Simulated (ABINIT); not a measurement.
**Quasiparticle gap of GeS (Pnma) in ABINIT**

Aim: the G0W0 gap of GeS (Pnma) on PBE, step by step.

Main program and level: ABINIT 10.8.3; PBE and many-body steps on it, plane waves.

**Experimental background.**

- Gap 1.78 eV: optical gap: neutral exciton X, direct transition at Gamma, polarized along armchair; exciton binding not added; photoluminescence and reflectance contrast; 5 K; bulk crystal (“Anisotropic Optical and Vibrational Properties of GeS”, 2021, pmc:8624986).

- Gap 1.778 eV: optical gap: free neutral exciton (X) energy extrapolated to 0 K, armchair polarized, from PL; temperature-dependent photoluminescence, O'Donnell fit; 0 K; bulk crystal (about 50 nm thick flake encapsulated in h-BN) (“Optical properties of orthorhombic germanium sulfide: Unveiling the Anisotropic Nature of Wannier Exciton”, 2023, arxiv:2305.00174).

### Step 1. The starting structure

The structure is orthorhombic, space group Pnma (No. 62). The conventional cell has a = 10.481 Å, b = 3.646 Å, c = 4.299 Å, α = 90.00°, β = 90.00°, γ = 90.00°. Ge has 3 S at 2.44 to 2.45 Å nearest. S has 3 Ge at 2.44 to 2.45 Å nearest. Farther neighbours and most contacts between anions are not listed.

Coordinates:

```cif
data_structure
_symmetry_space_group_name_H-M 'P 1'
_symmetry_Int_Tables_number 1
_cell_length_a 10.4810
_cell_length_b 3.6460
_cell_length_c 4.2990
_cell_angle_alpha 90.000
_cell_angle_beta 90.000
_cell_angle_gamma 90.000
_cell_volume 164.28
loop_
_atom_site_label
_atom_site_type_symbol
_atom_site_fract_x
_atom_site_fract_y
_atom_site_fract_z
_atom_site_occupancy
Ge1 Ge 0.12210 0.25000 0.12770 1
Ge2 Ge 0.37790 0.75000 0.62770 1
Ge3 Ge 0.62210 0.25000 0.37230 1
Ge4 Ge 0.87790 0.75000 0.87230 1
S5 S 0.84950 0.25000 0.50230 1
S6 S 0.65050 0.75000 0.00230 1
S7 S 0.34950 0.25000 0.99770 1
S8 S 0.15050 0.75000 0.49770 1
```

The cell and positions come from the Crystallography Open Database and are kept as given unless a step says otherwise.

### Step 2. Ground state

This step: ABINIT 10.8.3; DFT, PBE, plane waves, norm-conserving pseudopotentials.

The ground-state density comes first.

run.abi reads:

```
acell 3*1.0 Angstrom
rprim 
  10.481000000000 0.000000000000 0.000000000000
  0.000000000000 3.646000000000 0.000000000000
  0.000000000000 0.000000000000 4.299000000000
ntypat 2
znucl 32 16
natom 8
typat 1 1 1 1 2 2 2 2
xred 
  0.122100000000 0.250000000000 0.127700000000
  0.377900000000 0.750000000000 0.627700000000
  0.622100000000 0.250000000000 0.372300000000
  0.877900000000 0.750000000000 0.872300000000
  0.849500000000 0.250000000000 0.502300000000
  0.650500000000 0.750000000000 0.002300000000
  0.349500000000 0.250000000000 0.997700000000
  0.150500000000 0.750000000000 0.497700000000
pp_dirpath "pseudos"
pseudos "Ge.upf, S.upf"
ecut 56
ngkpt 2 4 4
nshiftk 1
shiftk 0 0 0
kptopt 1
chksymbreak 0
nband 64
occopt 1
tolvrs 1e-08
nstep 60
prtwf 0
optforces 0
optstress 0
indata_prefix "in"
outdata_prefix "out"
tmpdata_prefix "tmp"
```

The run is started by

```sh
> OMP_NUM_THREADS=1 mpirun -n 8 abinit run.abi > log
```

Numbers of over 12 decimals in the logs are rounded to 6 here.

Log:

```text
.Version 10.8.3 of ABINIT. v10.8.2 released Aug 2026.

 Symmetries : space group Pn m a (# 62); Bravais oP (primitive ortho.)
================================================================================
 Values of the parameters that define the memory need of the present run
     intxc =       0    ionmov =       0      iscf =       7    lmnmax =       6
     lnmax =       6     mgfft =     135  mpssoang =       3    mqgrid =    6673
     natom =       8  nloc_mem =       1    nspden =       1   nspinor =       1
    nsppol =       1      nsym =       8    n1xccc =    2501    ntypat =       2
    occopt =       1   xclevel =       2
-    mband =          64        mffmem =           1         mkmem =           3
       mpw =       22222          nfft =      388800          nkpt =          18
================================================================================
  Rough estimation (10% accuracy) of disk space for files :
================================================================================

--------------------------------------------------------------------------------
------------- Echo of variables that govern the present computation ------------
--------------------------------------------------------------------------------
 -outvars: echo values of preprocessed input variables --------
            acell      1.8897261259E+00  1.8897261259E+00  1.8897261259E+00 Bohr

      chksymbreak           0
             ecut      5.60000000E+01 Hartree
-          fftalg         312

              ixc     -101130
              kpt      0.00000000E+00  0.00000000E+00  0.00000000E+00
                       5.00000000E-01  0.00000000E+00  0.00000000E+00
                       0.00000000E+00  2.50000000E-01  0.00000000E+00
                       5.00000000E-01  2.50000000E-01  0.00000000E+00
                       0.00000000E+00  5.00000000E-01  0.00000000E+00
                       5.00000000E-01  5.00000000E-01  0.00000000E+00
                       0.00000000E+00  0.00000000E+00  2.50000000E-01
                       5.00000000E-01  0.00000000E+00  2.50000000E-01
                       0.00000000E+00  2.50000000E-01  2.50000000E-01
   [... 7 further rows ...]
                       0.00000000E+00  5.00000000E-01  5.00000000E-01
                       5.00000000E-01  5.00000000E-01  5.00000000E-01
         kptrlatt        2    0    0      0    4    0      0    0    4
          kptrlen      2.75597658E+01
P           mkmem           3
            natom           8
            nband          64
            ngfft         135      48      60
             nkpt          18
            nstep          60
             nsym           8
           ntypat           2
              occ      2.000000  2.000000  2.000000  2.000000  2.000000  2.000000
                       2.000000  2.000000  2.000000  2.000000  2.000000  2.000000
                       2.000000  2.000000  2.000000  2.000000  2.000000  2.000000
                       2.000000  2.000000  2.000000  2.000000  2.000000  2.000000
                       2.000000  2.000000  2.000000  2.000000  2.000000  2.000000
                       2.000000  2.000000  2.000000  2.000000  2.000000  2.000000
                       2.000000  2.000000  2.000000  2.000000  2.000000  2.000000
                       2.000000  2.000000  2.000000  2.000000  2.000000  2.000000
                       2.000000  2.000000  2.000000  2.000000  2.000000  2.000000
                       2.000000  2.000000  0.000000  0.000000  0.000000  0.000000
                       0.000000  0.000000  0.000000  0.000000
        optforces           0
        optstress           0
            prtwf           0
            rprim      1.0481000000E+01  0.0000000000E+00  0.0000000000E+00
[...]
spgroup          62

           tolvrs      1.00000000E-08

             xred      1.2210000000E-01  2.5000000000E-01  1.2770000000E-01
[...]
znucl       32.00000   16.00000

================================================================================

 chkinp: Checking input parameters for consistency.

================================================================================
== DATASET  1 ==================================================================
-   mpi_nproc: 8, omp_nthreads: 1 (-1 if OMP is not activated)

--- !DatasetInfo
iteration_state: {dtset: 1, }
dimensions: {natom: 8, nkpt: 18, mband: 64, nsppol: 1, nspinor: 1, nspden: 1, mpw: 22222, }
cutoff_energies: {ecut:  56.0, pawecutdg:  -1.0, }
electrons: {nelect:   1.12000000E+02, charge:   0.00000000E+00, occopt:   1.00000000E+00, tsmear:   1.00000000E-02, }

 Real(R)+Recip(G) space primitive vectors, cartesian coordinates (Bohr,Bohr^-1):
 R(1)= 19.8062195  0.0000000  0.0000000  G(1)=  0.0504892  0.0000000  0.0000000
 R(2)=  0.0000000  6.8899415  0.0000000  G(2)=  0.0000000  0.1451391  0.0000000
 R(3)=  0.0000000  0.0000000  8.1239326  G(3)=  0.0000000  0.0000000  0.1230931
 Unit cell volume ucvol=  1.1086218E+03 bohr^3
 Angles (23,13,12)=  9.00000000E+01  9.00000000E+01  9.00000000E+01 degrees

 getcut: wavevector=  0.0000  0.0000  0.0000  ngfft= 135  48  60
         ecut(hartree)=     56.000   => boxcut(ratio)=   2.00837

--- Pseudopotential description ------------------------------------------------
- Ge Generated using ONCVPSP code by D. R. Hamann
[...]
--- l  ekb(1:nproj) -->
[...]
pspatm: atomic psp has been read  and splines computed

   1.42068506E+04                                ecore*ucvol(ha*bohr**3)
--------------------------------------------------------------------------------

_setup2: Arith. and geom. avg. npw (full set) are   22195.031   22195.023

================================================================================

--- !BeginCycle
iteration_state: {dtset: 1, }
solver: {iscf: 7, nstep: 60, nline: 4, wfoptalg: 0, }
tolerances: {tolvrs: 1.00E-08, }

     iter   Etot(hartree)      deltaE(h)  residm     vres2
 ETOT  1  -1144.0342265840    -1.144E+03 8.444E-01 2.518E+04
 ETOT  2  -1155.1243783946    -1.109E+01 1.450E-01 6.438E+04
 ETOT  3  -1161.9178496071    -6.793E+00 5.001E-02 5.405E+03
 ETOT  4  -1162.2594765393    -3.416E-01 9.704E-02 3.434E+03
 ETOT  5  -1162.4986926286    -2.392E-01 3.167E-02 1.456E+03
 ETOT  6  -1162.5861049689    -8.741E-02 5.712E-03 7.331E+02
 ETOT  7  -1162.6584362534    -7.233E-02 3.011E-03 1.148E+02
 ETOT  8  -1162.6716211127    -1.318E-02 7.674E-03 1.986E+00
 ETOT  9  -1162.6718380079    -2.169E-04 3.713E-03 2.912E-02
 ETOT 10  -1162.6718422682    -4.260E-06 2.746E-03 1.131E-04
 ETOT 11  -1162.6718422783    -1.003E-08 4.841E-04 1.033E-05
 ETOT 12  -1162.6718422791    -8.533E-10 2.759E-04 9.886E-07
 ETOT 13  -1162.6718422793    -1.498E-10 1.038E-04 1.656E-08
 ETOT 14  -1162.6718422792     9.095E-12 7.609E-05 5.315E-10

 At SCF step   14       vres2   =  5.31E-10 < tolvrs=  1.00E-08 =>converged.

--- !ResultsGS
iteration_state: {dtset: 1, }
comment   : Summary of ground state results
lattice_vectors:
- [ 19.8062195,   0.0000000,   0.0000000, ]
- [  0.0000000,   6.8899415,   0.0000000, ]
- [  0.0000000,   0.0000000,   8.1239326, ]
lattice_lengths: [  19.80622,    6.88994,    8.12393, ]
lattice_angles: [ 90.000,  90.000,  90.000, ] # degrees, (23, 13, 12)
lattice_volume:   1.1086218E+03
convergence: {deltae:  9.095E-12, res2:  5.315E-10, residm:  7.609E-05, diffor:  0.000E+00, }
etotal    :  -1.16267184E+03
entropy   :   0.00000000E+00
fermie    :   1.99302832E-01
cartesian_stress_tensor: null
pressure_GPa: null
xred      :
- [  1.2210E-01,   2.5000E-01,   1.2770E-01, Ge]
- [  3.7790E-01,   7.5000E-01,   6.2770E-01, Ge]
- [  6.2210E-01,   2.5000E-01,   3.7230E-01, Ge]
- [  8.7790E-01,   7.5000E-01,   8.7230E-01, Ge]
- [  8.4950E-01,   2.5000E-01,   5.0230E-01,  S]
- [  6.5050E-01,   7.5000E-01,   2.3000E-03,  S]
- [  3.4950E-01,   2.5000E-01,   9.9770E-01,  S]
- [  1.5050E-01,   7.5000E-01,   4.9770E-01,  S]
cartesian_forces: null
force_length_stats: {min: null, max: null, mean: null, }

 Integrated electronic density in atomic spheres:
 ------------------------------------------------
 Atom  Sphere_radius  Integrated_density
[...]
================================================================================

 ----iterations are completed or convergence reached----

 Mean square residual over all n,k,spin=   25.033E-08; max=  76.088E-06
 reduced coordinates (array xred) for    8 atoms
[...]
0.877900000000      0.750000000000      0.872300000000
       0.849500000000      0.250000000000      0.502300000000
       0.650500000000      0.750000000000      0.002300000000
       0.349500000000      0.250000000000      0.997700000000
       0.150500000000      0.750000000000      0.497700000000
 rms dE/dt=  0.0000E+00; max dE/dt=  0.0000E+00; dE/dt below (all hartree)
    1       0.000000000000      0.000000000000      0.000000000000
    2       0.000000000000      0.000000000000      0.000000000000
    3       0.000000000000      0.000000000000      0.000000000000
    4       0.000000000000      0.000000000000      0.000000000000
    5       0.000000000000      0.000000000000      0.000000000000
    6       0.000000000000      0.000000000000      0.000000000000
    7       0.000000000000      0.000000000000      0.000000000000
    8       0.000000000000      0.000000000000      0.000000000000

 cartesian coordinates (angstrom) at end:
    1      1.279730     0.911500     0.548982
    2      3.960770     2.734500     2.698482
    3      6.520230     0.911500     1.600518
    4      9.201270     2.734500     3.750018
    5      8.903609     0.911500     2.159388
    6      6.817890     2.734500     0.0098877
    7      3.663110     0.911500     4.289112
    8      1.577390     2.734500     2.139612
 length scales=  1.889726125908  1.889726125908  1.889726125908 bohr
              =  1.000000000000  1.000000000000  1.000000000000 angstroms
 prteigrs : about to open file out_EIG
 Fermi (or HOMO) energy (hartree) =   0.19930   Average Vxc (hartree)=  -0.37526
 Eigenvalues (hartree) for nkpt=  18  k points:
 kpt#   1, nband= 64, wtk=  0.03125, kpt=  0.0000  0.0000  0.0000 (reduced coord)
  -5.81063   -5.81063   -5.81063   -5.81063   -3.86853   -3.86853   -3.86853   -3.86853
  -3.86820   -3.86820   -3.86820   -3.86820   -3.86655   -3.86655   -3.86655   -3.86655
  -0.69847   -0.69836   -0.69819   -0.69812   -0.69804   -0.69798   -0.69797   -0.69792
  -0.69686   -0.69684   -0.69661   -0.69659   -0.69656   -0.69648   -0.69597   -0.69584
  -0.69584   -0.69583   -0.69566   -0.69565   -0.33785   -0.32372   -0.27878   -0.25494
  -0.09595   -0.07289   -0.01356    0.01101    0.02009    0.04973    0.05947    0.06802
   0.07115    0.08517    0.11823    0.12356    0.13827    0.16813    0.16843    0.19930
   0.24085    0.29428    0.30193    0.31183    0.31564    0.32459    0.34494    0.37290
 prteigrs : prtvol=0 or 1, do not print more k-points.

--- !EnergyTerms
iteration_state     : {dtset: 1, }
comment             : Components of total free energy in Hartree
kinetic             :  5.50654190764265E+02
hartree             :  5.12948092819397E+02
xc                  : -1.22624842739592E+02
Ewald energy        : -5.08470823781439E+02
psp_core            :  1.28148752367402E+01
local_psp           : -1.32589613312560E+03
non_local_psp       : -2.82097201453015E+02
total_energy        : -1.16267184227924E+03
total_energy_eV     : -3.16379125775868E+04
band_energy         : -1.67674787928608E+02

== END DATASET(S) ==============================================================
================================================================================

 -outvars: echo values of variables after computation  --------
           etotal     -1.1626718423E+03
            nband          64
             nkpt          18
          spgroup          62
 [... the other variables as echoed above ...]

 Calculation completed.
```

Wall time 4.7 min (8 MPI ranks of Arm Neoverse V2, shared host); peak memory 1.6 GiB; 37 min of CPU time.

This step gave:

```
total energy               : -31637.9126 eV
gap                        : 1.131 eV
k of the valence top       : 0, 0, 0
k of the conduction bottom : 0, 0, 0
least direct gap           : 1.131 eV
```

The gap is direct, at Γ.

(Part 1 of 3 ends here.)

[Paths, hosts, dates, memory and timing lines, banners, echoed tables and standing remarks are left out of the program output.]

[Logs are printed without paths, hosts, clocks, repeated set-up lines and the standing remarks that a program may print on its own settings, such as how far it seeks lower states.]

[Runs of the session that timed out or met a known fault of the program may be left out.]

[Hosts, paths, dates, database ids (printed as entryN), source tags and the programs' standing remarks are cut or masked in the printed files.]

[G0W0 gaps are taken among the corrected bands and points alone; a level outside them can change the order at an edge.]

[Where the unnamed code stands beside ABINIT at settings called matched, ABINIT's density can come from a denser mesh and the files from another edition; pairs whose starting gaps differed by over 0.03 eV were left out, so agreement reads better than it is.]
